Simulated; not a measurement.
# Mn2Sb: parallel and opposed starts

A self-consistent run ends on one state, which hangs on the start. Several orders of Mn2Sb are therefore started and their energies compared.

Calculated with an electronic-structure code; PBE; plane-wave spin-polarised DFT, collinear, PAW, self-consistent single point; PAW set soft_1.

## (1) Set-up

Symmetry: P4/nmm, No. 129, tetragonal system. Conventional cell: a = 4.078 Å, b = 4.078 Å, c = 6.557 Å, α = 90.00°, β = 90.00°, γ = 90.00°. Nearest to Mn lie 4 Sb at 2.74 Å and 8 Mn at 2.79 to 2.88 Å. Nearest to Mn lie 4 Mn at 2.79 Å and 5 Sb at 2.83 to 2.88 Å. Nearest to Sb lie 9 Mn at 2.74 to 2.88 Å. Farther neighbours are not listed.

Coordinates:

```cif
data_structure
_symmetry_space_group_name_H-M 'P4/nmm:1'
_symmetry_Int_Tables_number 129
_cell_length_a 4.0780
_cell_length_b 4.0780
_cell_length_c 6.5570
_cell_angle_alpha 90.000
_cell_angle_beta 90.000
_cell_angle_gamma 90.000
_cell_volume 109.04
loop_
_atom_site_label
_atom_site_type_symbol
_atom_site_symmetry_multiplicity
_atom_site_Wyckoff_symbol
_atom_site_fract_x
_atom_site_fract_y
_atom_site_fract_z
_atom_site_occupancy
Mn1 Mn 2 a 0.00000 0.00000 0.00000 1
Mn2 Mn 2 c 0.50000 0.00000 0.28970 1
Sb1 Sb 2 c 0.50000 0.00000 0.72070 1
```

## (2) Order 1, typed as ferro ++++

The first start has every moment pointing the same way.

Input file input.yaml:

```yaml
crystal:
  lattice:
    - [4.078, 0.0, 0.0]
    - [0.0, 4.078, 0.0]
    - [0.0, 0.0, 6.557]
  atoms:
    - { symbol: Mn, position: [0.0, 0.0, 0.0], spin: 3.5 }
    - { symbol: Mn, position: [0.5, 0.5, 0.0], spin: 3.5 }
    - { symbol: Mn, position: [0.5, 0.0, 0.2897], spin: 3.5 }
    - { symbol: Mn, position: [0.0, 0.5, 0.7103], spin: 3.5 }
    - { symbol: Sb, position: [0.5, 0.0, 0.7207] }
    - { symbol: Sb, position: [0.0, 0.5, 0.2793] }
magnetization:
  spin_polarized: true
kpoints:
  mp_grid: { grid: [8, 8, 8] }
hamiltonian:
  xc: pbe
  pseudopotentials: { kind: paw, paw: { folder: soft_1 } }
scf:
  occupations: { method: fermi_dirac, width: 0.05 }
  lower_state_search: "off"
checkpoint:
  write: ground.run
  compress: false
  write_wavefunctions: false
  write_every: 100000
```

Launch:

```
$ dft run input.yaml --threads 8 --pin off --max-ram 15360MiB --backend cpu --events-out ev --progress --plain --runs-dir out
```

Numbers of over 12 decimals in the logs are rounded to 6 here.

Log:

```text
Engine: dft, aarch64-unknown-linux-gnu
Pseudopotentials: kind: paw
Pseudopotential: Mn, paw, valence charge 15, recommended cutoff 420 eV (normal), soft_1/Mn.paw
Pseudopotential: Sb, paw, valence charge 15, recommended cutoff 420 eV (normal), soft_1/Sb.paw
Functional definition: PBE
  parameter kappa = 0.804
  parameter beta = 0.066725
  exchange = pbe_x(kappa = kappa, mu = beta*pi^2/3)
  correlation = pbe_c(beta = beta)
Crystal: 6 atoms, lattice volume = 109.043 Å³
Basis set: ecut = 420 eV, 2117 PW (Γ)
Bands: 63, of which v1, the nominal top of the filled ones, is band 45 counted from 1 (44 counted from 0)
Symmetry: 16 space group operations
Space group: P4/nmm (ITA 129), of the structure as read, at distance tolerance 4.8e-5 Å
Magnetic group: BNS 129.411 (UNI 1071), of the structure as read, at distance tolerance 4.8e-5 Å
k-points: 75 of 512
Non-local potential: Mn, projectors of the file, l = 0: 3, l = 1: 2, l = 2: 3, l = 3: 1
Non-local potential: Sb, projectors of the file, l = 0: 2, l = 1: 2, l = 2: 2, l = 3: 1
PAW form: soft (Blöchl's): semilocal exchange-correlation on the pseudo side does not see the compensation charge
PAW one-centre angular grid: Mn, 590 points (default); XC on 64 Gauss nodes
PAW one-centre angular grid: Sb, 590 points (default); XC on 64 Gauss nodes
Initial density: superposition of atomic densities (chi_scale 0.1, normalization cell)
Starting moments: Σ|m| = 14 μB on 4 of 6 sites
Initial wavefunctions: pseudopotential atomic-orbital guess
Functional: x = pbe(κ = 0.804, μ = 0.219515), c = pbe(β = 0.066725)
SCF iter   1: F=—  HF=-28565.159669 eV  |F-HF|=—  |Δ(HF+E_count)|=         —  Δρ=5.91e-2 (↑3.72e-2 ↓5.91e-2)  dr2=1.76e1  dr2_m=6.66e-1  M=12.512 μB ∫|m|=13.216 μB  β_m=0.30  ethr=3.10e-3  ⟨swp⟩=6.0  Hψ=35421  notcnv=0  defer=33
preconditioner: auto → Kerker (q_TF=auto, 2.642 Å⁻¹)  [metal: Δε(μ)=0.004 eV  Ē_g=15.363 eV  σ=0.050 eV  W_gap=0.02  n_scr=36 (ndim 8)  ℏωp=27.1 eV  f_vac=0.000  D(μ)=7.16/eV (n_scr^D=74)]
spin=Collinear: Kerker preconditioning applied to the charge; magnetization (m = ρ↑ − ρ↓) channel mixes plain (no charge-response kernel on spin).
SCF iter   2: F=—  HF=-28564.346042 eV  |F-HF|=—  |Δ(HF+E_count)|=   8.14e-1  Δρ=3.84e-2 (↑3.84e-2 ↓2.34e-2)  dr2=4.49e0  dr2_m=2.85e-1  M=12.369 μB ∫|m|=13.054 μB  β_m=0.30  ethr=3.10e-3  ⟨swp⟩=2.2  Hψ=14518  notcnv=0  defer=850
Mixer restart at iter 2: flushing history
spin-set hold released at iteration 2 (the charge has settled, or the pull on large starting moments outlasts its swing): the magnetisation degrees of freedom join the quasi-Newton model from the next iteration; the mixer history was flushed
SCF iter   3: F=—  HF=-28564.183387 eV  |F-HF|=—  |Δ(HF+E_count)|=   1.63e-1  Δρ=3.70e-2 (↑1.28e-2 ↓3.70e-2)  dr2=7.36e0  dr2_m=2.06e-1  M=12.776 μB ∫|m|=13.452 μB  β_m=0.28  ethr=3.10e-3  ⟨swp⟩=2.0  Hψ=12118  notcnv=0  defer=850
SCF iter   4: F=—  HF=-28563.931866 eV  |F-HF|=—  |Δ(HF+E_count)|=   2.52e-1  Δρ=1.78e-2 (↑1.78e-2 ↓1.30e-2)  dr2=1.91e0  dr2_m=1.32e-1  M=12.620 μB ∫|m|=13.322 μB  β_m=0.17  ethr=3.10e-3  ⟨swp⟩=2.0  Hψ=11675  notcnv=0  defer=821
SCF iter   5: F=—  HF=-28563.782365 eV  |F-HF|=—  |Δ(HF+E_count)|=   1.50e-1  Δρ=1.36e-2 (↑1.36e-2 ↓8.94e-3)  dr2=1.09e0  dr2_m=6.45e-2  M=12.656 μB ∫|m|=13.381 μB  β_m=0.36  ethr=2.12e-3  ⟨swp⟩=2.0  Hψ=10902  notcnv=0  defer=813
SCF iter   6: F=—  HF=-28563.606766 eV  |F-HF|=—  |Δ(HF+E_count)|=   1.76e-1  Δρ=3.93e-3 (↑3.93e-3 ↓2.80e-3)  dr2=9.22e-2  dr2_m=2.10e-3  M=12.755 μB ∫|m|=13.506 μB  β_m=0.45  ethr=1.21e-3  ⟨swp⟩=2.2  Hψ=12957  notcnv=0  defer=813
SCF iter   7: F=—  HF=-28563.595262 eV  |F-HF|=—  |Δ(HF+E_count)|=   1.15e-2  Δρ=2.19e-3 (↑2.19e-3 ↓1.97e-3)  dr2=3.48e-2  dr2_m=8.43e-4  M=12.846 μB ∫|m|=13.588 μB  β_m=0.47  ethr=1.02e-4  ⟨swp⟩=2.1  Hψ=13642  notcnv=0  defer=810
SCF iter   8: F=—  HF=-28563.592434 eV  |F-HF|=—  |Δ(HF+E_count)|=   2.83e-3  Δρ=1.80e-3 (↑1.80e-3 ↓9.02e-4)  dr2=1.25e-2  dr2_m=3.94e-4  M=12.867 μB ∫|m|=13.605 μB  β_m=0.74  ethr=3.87e-5  ⟨swp⟩=1.0  Hψ=8655  notcnv=0  defer=810
SCF iter   9: F=—  HF=-28563.592593 eV  |F-HF|=—  |Δ(HF+E_count)|=   1.59e-4  Δρ=4.72e-4 (↑4.48e-4 ↓4.72e-4)  dr2=5.28e-4  dr2_m=1.21e-4  M=12.861 μB ∫|m|=13.603 μB  β_m=0.85  ethr=1.39e-5  ⟨swp⟩=1.8  Hψ=10021  notcnv=0  defer=810
SCF iter  10: F=—  HF=-28563.592675 eV  |F-HF|=—  |Δ(HF+E_count)|=   8.24e-5  Δρ=6.32e-4 (↑5.68e-4 ↓6.32e-4)  dr2=1.80e-3  dr2_m=4.49e-5  M=12.856 μB ∫|m|=13.598 μB  β_m=0.85  ethr=5.87e-7  ⟨swp⟩=2.0  Hψ=11329  notcnv=0  defer=810
SCF iter  11: F=—  HF=-28563.592632 eV  |F-HF|=—  |Δ(HF+E_count)|=   4.27e-5  Δρ=2.58e-4 (↑2.58e-4 ↓9.19e-5)  dr2=1.28e-4  dr2_m=1.40e-5  M=12.868 μB ∫|m|=13.609 μB  β_m=0.85  ethr=5.87e-7  ⟨swp⟩=2.0  Hψ=10273  notcnv=0  defer=810
SCF iter  12: F=—  HF=-28563.592638 eV  |F-HF|=—  |Δ(HF+E_count)|=   5.74e-6  Δρ=1.35e-4 (↑1.35e-4 ↓5.52e-5)  dr2=2.65e-5  dr2_m=5.41e-6  M=12.869 μB ∫|m|=13.610 μB  β_m=0.93  ethr=1.42e-7  ⟨swp⟩=1.2  Hψ=8754  notcnv=0  defer=810
SCF iter  13: F=—  HF=-28563.592638 eV  |F-HF|=—  |Δ(HF+E_count)|=   1.69e-7  Δρ=4.63e-5 (↑4.63e-5 ↓2.12e-5)  dr2=1.26e-6  dr2_m=8.94e-7  M=12.871 μB ∫|m|=13.613 μB  β_m=0.96  ethr=2.95e-8  ⟨swp⟩=1.5  Hψ=9062  notcnv=0  defer=810
SCF iter  14: F=—  HF=-28563.592638 eV  |F-HF|=—  |Δ(HF+E_count)|=   4.36e-7  Δρ=3.26e-5 (↑2.61e-5 ↓3.26e-5)  dr2=4.28e-6  dr2_m=6.91e-8  M=12.874 μB ∫|m|=13.615 μB  β_m=0.96  ethr=1.40e-9  ⟨swp⟩=2.0  Hψ=15433  notcnv=0  defer=810
SCF iter  15: F=—  HF=-28563.592638 eV  |F-HF|=—  |Δ(HF+E_count)|=   2.82e-7  Δρ=1.19e-5 (↑1.19e-5 ↓9.68e-6)  dr2=4.04e-7  dr2_m=5.14e-9  M=12.873 μB ∫|m|=13.615 μB  β_m=0.80  ethr=1.40e-9  ⟨swp⟩=2.0  Hψ=14904  notcnv=0  defer=810
SCF iter  16: F=—  HF=-28563.592638 eV  |F-HF|=—  |Δ(HF+E_count)|=   4.63e-8  Δρ=1.20e-5 (↑1.20e-5 ↓9.03e-6)  dr2=5.42e-7  dr2_m=1.86e-8  M=12.874 μB ∫|m|=13.615 μB  β_m=0.72  ethr=4.49e-10  ⟨swp⟩=2.0  Hψ=12424  notcnv=0  defer=810
SCF iter  17: F=—  HF=-28563.592638 eV  |F-HF|=—  |Δ(HF+E_count)|=   1.64e-8  Δρ=5.42e-6 (↑5.42e-6 ↓5.23e-6)  dr2=1.48e-7  dr2_m=2.88e-9  M=12.874 μB ∫|m|=13.615 μB  β_m=0.86  ethr=4.49e-10  ⟨swp⟩=1.0  Hψ=8650  notcnv=0  defer=810
SCF iter  18: F=-28563.592638 eV  HF=-28563.592638 eV  |F-HF|=5.78e-9  |Δ(HF+E_count)|=   6.65e-9  Δρ=1.28e-6 (↑1.28e-6 ↓8.70e-7)  dr2=5.98e-9  dr2_m=8.33e-11  M=12.874 μB ∫|m|=13.615 μB  ethr=1.11e-10  ⟨swp⟩=2.0  Hψ=13028  notcnv=0
SCF 1 converged in 18 iterations: F = -28563.592638 eV  dr2 = 5.98e-9
  greatest PAW one-centre occupation: 1.000 electrons in one spin orbital (limit 2), on the Mn atom at site 3 (counted from 0), in its partial waves of l = 0
SCF converged after 18 iterations
Magnetization: 12.8737 μB (51.4368 up, 38.5632 down)
Absolute magnetization: 13.6213 μB (∫|ρ↑−ρ↓|, with the PAW one-centre terms)
Spin contamination: 0.3104 ħ² per cell (⟨S²⟩ above its minimum at these occupations)
Per-site moments (μB) at R_I (Å): [(2.784573, 1.130539), (2.784573, 1.130539), (3.626441, 1.149526), (3.626441, 1.149526), (-0.094374, 1.130539), (-0.094374, 1.130539)]
Free energy (F): -28563.592638 eV
Harris-Foulkes:  -28563.592638 eV  (|F-HF|=5.78e-9)
Internal energy: -28563.535979 eV  (E = F + TS)
E sigma→0 (E₀):  -28563.564309 eV
Entropy (-TS):   -0.056659 eV (-9.443 meV/atom)
Fermi energy:    13.811250 eV
--- Per-component energies (eV) ---
  E_band       = -1238.463095
  E_kinetic    = 1593.209550
  E_local      = -12395.652562  (includes V_loc(G=0)·N_el)
  E_nonlocal   = 2638.597380
  E_hartree    = 4901.350843
  E_xc         = -628.244474
  E_vxc        = -732.126450  (∫ρ·V_xc dr)
  E_paw        = -14416.406825  (= ΣΔE_a)
  E_vpaw       = -2145.190215  (= ΣTr[D̂ρ^β])
  E_aug_tail   = 0.000689  (compensation charges beyond the density's cutoff)
  E_ewald      = -10256.390580
  E_smearing   = -0.056659  (= −TS)
  E_closure    = -0.000000  (closes the sum)
  Σ components = -28563.592638   (vs F -28563.592638, Δ=0.00e0)
```

The job ended after 9.7 s (8 threads of Arm Neoverse V2, shared host; peak memory 1 GiB; 74 s of CPU time).

Site moment by atom:

```
atom  site moment (μB)
 Mn1              2.78
 Mn2              2.78
 Mn3              3.63
 Mn4              3.63
 Sb5             -0.09
 Sb6             -0.09
```

The run ends ferromagnetic, with moments up to 3.63 μB.

## (3) Run 2 (antiferro ++−−)

Now an order with opposed moments, at the same cutoff and smearing.

Changes to input.yaml since step 2:

```diff
@@ -8,4 +8,4 @@
     - { symbol: Mn, position: [0.5, 0.5, 0.0], spin: 3.5 }
-    - { symbol: Mn, position: [0.5, 0.0, 0.2897], spin: 3.5 }
-    - { symbol: Mn, position: [0.0, 0.5, 0.7103], spin: 3.5 }
+    - { symbol: Mn, position: [0.5, 0.0, 0.2897], spin: -3.5 }
+    - { symbol: Mn, position: [0.0, 0.5, 0.7103], spin: -3.5 }
     - { symbol: Sb, position: [0.5, 0.0, 0.7207] }
```

Log:

```text
[...]
Crystal: 6 atoms, lattice volume = 109.043 Å³
Basis set: ecut = 420 eV, 2117 PW (Γ)
Bands: 63, of which v1, the nominal top of the filled ones, is band 45 counted from 1 (44 counted from 0)
Symmetry: 16 space group operations
[...]
k-points: 75 of 512
[...]
Starting moments: Σ|m| = 14 μB on 4 of 6 sites
Starting magnetic order: compensated ferrimagnet; no operation exchanges its spin sublattices
[...]
SCF iter   1: F=—  HF=-28565.249904 eV  |F-HF|=—  |Δ(HF+E_count)|=         —  Δρ=6.56e-2 (↑2.90e-2 ↓6.56e-2)  dr2=1.67e1  dr2_m=9.35e-1  M=-2.116 μB ∫|m|=13.515 μB  β_m=0.30  ethr=3.10e-3  ⟨swp⟩=5.8  Hψ=35936  notcnv=0  defer=77
[...]
SCF iter  17: F=-28564.021536 eV  HF=-28564.021536 eV  |F-HF|=7.88e-9  |Δ(HF+E_count)|=   1.70e-9  Δρ=1.70e-6 (↑9.06e-7 ↓1.70e-6)  dr2=1.06e-8  dr2_m=4.19e-10  M=-2.195 μB ∫|m|=13.795 μB  ethr=1.11e-10  ⟨swp⟩=1.0  Hψ=18465  notcnv=0
SCF 1 converged in 17 iterations: F = -28564.021536 eV  dr2 = 1.06e-8
[...]
SCF converged after 17 iterations
Magnetization: -2.1947 μB (43.9026 up, 46.0974 down)
Absolute magnetization: 13.8037 μB (∫|ρ↑−ρ↓|, with the PAW one-centre terms)
[...]
Per-site moments (μB) at R_I (Å): [(2.752298, 1.130539), (2.752298, 1.130539), (-3.746801, 1.149526), (-3.746801, 1.149526), (-0.014009, 1.130539), (-0.014009, 1.130539)]
Free energy (F): -28564.021536 eV
[...]
Internal energy: -28563.986888 eV  (E = F + TS)
E sigma→0 (E₀):  -28564.004212 eV
Entropy (-TS):   -0.034648 eV (-5.775 meV/atom)
Fermi energy:    13.816619 eV
[...]
```

The job ended after 9.8 s (8 threads; peak memory 1.1 GiB).

Site moment by atom:

```
atom  site moment (μB)
 Mn1              2.75
 Mn2              2.75
 Mn3             -3.75
 Mn4             -3.75
 Sb5             -0.01
 Sb6             -0.01
```

The run ends ferrimagnetic, with moments up to 3.75 μB, 71.5 meV an atom below the first run in free energy.

## (4) Order 3, typed as antiferro q=(0,1/2,0) +−+−+−+−

Wavevectors q are in fractions of the reciprocal vectors of the first cell as typed.

This order needs a doubled cell of 12 atoms.

input.yaml, the sections that differ from step 3:

```yaml
crystal:
  lattice:
    - [4.078, 0.0, 0.0]
    - [0.0, 8.156, 0.0]
    - [0.0, 0.0, 6.557]
  atoms:
    - { symbol: Mn, position: [0.0, 0.0, 0.0], spin: 3.5 }
    - { symbol: Mn, position: [0.0, 0.5, 0.0], spin: -3.5 }
    - { symbol: Mn, position: [0.5, 0.25, 0.0], spin: 3.5 }
    - { symbol: Mn, position: [0.5, 0.75, 0.0], spin: -3.5 }
    - { symbol: Mn, position: [0.5, 0.0, 0.2897], spin: 3.5 }
    - { symbol: Mn, position: [0.5, 0.5, 0.2897], spin: -3.5 }
    - { symbol: Mn, position: [0.0, 0.25, 0.7103], spin: 3.5 }
    - { symbol: Mn, position: [0.0, 0.75, 0.7103], spin: -3.5 }
    - { symbol: Sb, position: [0.5, 0.0, 0.7207] }
    - { symbol: Sb, position: [0.5, 0.5, 0.7207] }
    - { symbol: Sb, position: [0.0, 0.25, 0.2793] }
    - { symbol: Sb, position: [0.0, 0.75, 0.2793] }
kpoints:
  mp_grid: { grid: [8, 4, 8] }
# magnetization, hamiltonian, scf, checkpoint: as in step 3
```

Log:

```text
[...]
Crystal: 12 atoms, lattice volume = 218.087 Å³
Basis set: ecut = 420 eV, 4243 PW (Γ)
Bands: 125, of which v1, the nominal top of the filled ones, is band 90 counted from 1 (89 counted from 0)
Symmetry: 4 space group operations
[...]
k-points: 90 of 256
[...]
Starting moments: Σ|m| = 28 μB on 8 of 12 sites
[...]
Free energy (F): -57127.304105 eV
[...]
Internal energy: -57127.234441 eV  (E = F + TS)
E sigma→0 (E₀):  -57127.269273 eV
Entropy (-TS):   -0.069665 eV (-5.805 meV/atom)
Fermi energy:    13.865147 eV
[...]
[key lines of the parts left out:]
SCF converged after 17 iterations
Magnetization: 0.0000 μB (90.0000 up, 90.0000 down)
```

The job ended after 22 s (8 threads; peak memory 3.1 GiB).

Site moment by atom:

```
atom  site moment (μB)
 Mn1              2.90
 Mn2             -2.90
 Mn3              2.90
 Mn4             -2.90
 Mn5              3.66
 Mn6             -3.66
 Mn7              3.66
 Mn8             -3.66
 Sb9             -0.02
Sb10              0.02
Sb11             -0.02
Sb12              0.02
```

The run ends antiferromagnetic, with moments up to 3.66 μB, 9.90 meV an atom below the first run in free energy.

## (5) Start 4: antiferro q=(0,0,1/2) +−+−+−−+

A self-consistent run from these starting moments shows which magnetic state they lead to.

This order needs a doubled cell of 12 atoms.

This run holds the same structure in another cell (b 8.156 → 4.078 Å, c 6.557 → 13.114 Å).

input.yaml, the sections that differ from step 4:

```yaml
crystal:
  lattice:
    - [4.078, 0.0, 0.0]
    - [0.0, 4.078, 0.0]
    - [0.0, 0.0, 13.114]
  atoms:
    - { symbol: Mn, position: [0.0, 0.0, 0.0], spin: 3.5 }
    - { symbol: Mn, position: [0.0, 0.0, 0.5], spin: -3.5 }
    - { symbol: Mn, position: [0.5, 0.5, 0.0], spin: 3.5 }
    - { symbol: Mn, position: [0.5, 0.5, 0.5], spin: -3.5 }
    - { symbol: Mn, position: [0.5, 0.0, 0.14485], spin: 3.5 }
    - { symbol: Mn, position: [0.5, 0.0, 0.64485], spin: -3.5 }
    - { symbol: Mn, position: [0.0, 0.5, 0.35515], spin: -3.5 }
    - { symbol: Mn, position: [0.0, 0.5, 0.85515], spin: 3.5 }
    - { symbol: Sb, position: [0.5, 0.0, 0.36035] }
    - { symbol: Sb, position: [0.5, 0.0, 0.86035] }
    - { symbol: Sb, position: [0.0, 0.5, 0.13965] }
    - { symbol: Sb, position: [0.0, 0.5, 0.63965] }
kpoints:
  mp_grid: { grid: [8, 8, 4] }
# magnetization, hamiltonian, scf, checkpoint: as in step 4
```

Log:

```text
[...]
Crystal: 12 atoms, lattice volume = 218.087 Å³
Basis set: ecut = 420 eV, 4251 PW (Γ)
Bands: 125, of which v1, the nominal top of the filled ones, is band 90 counted from 1 (89 counted from 0)
Symmetry: 16 space group operations
[...]
k-points: 45 of 256
[...]
Starting moments: Σ|m| = 28 μB on 8 of 12 sites
[...]
Free energy (F): -57127.122848 eV
[...]
Internal energy: -57127.017302 eV  (E = F + TS)
E sigma→0 (E₀):  -57127.070075 eV
Entropy (-TS):   -0.105546 eV (-8.795 meV/atom)
Fermi energy:    13.808784 eV
[...]
[key lines of the parts left out:]
SCF converged after 17 iterations
Magnetization: 0.0000 μB (90.0000 up, 90.0000 down)
```

The job ended after 14 s (8 threads; peak memory 2.3 GiB).

The run ends antiferromagnetic, with moments up to 3.59 μB, 5.20 meV an atom above the first run in free energy.

[end of part 1 of 2]

[Logs and program files are shortened in this print: banners, set-up blocks, solver, clock and traceback lines can be left out without a mark of their own.]

[Logs are printed without paths, hosts, clocks, repeated set-up lines and the standing remarks that a program may print on its own settings, such as how far it seeks lower states.]

[Hosts, paths, dates, database ids (printed as entryN), source tags and the programs' standing remarks are cut or masked in the printed files.]

[Where a cell is said to come from a database of computed structures, the database is the Materials Project.]
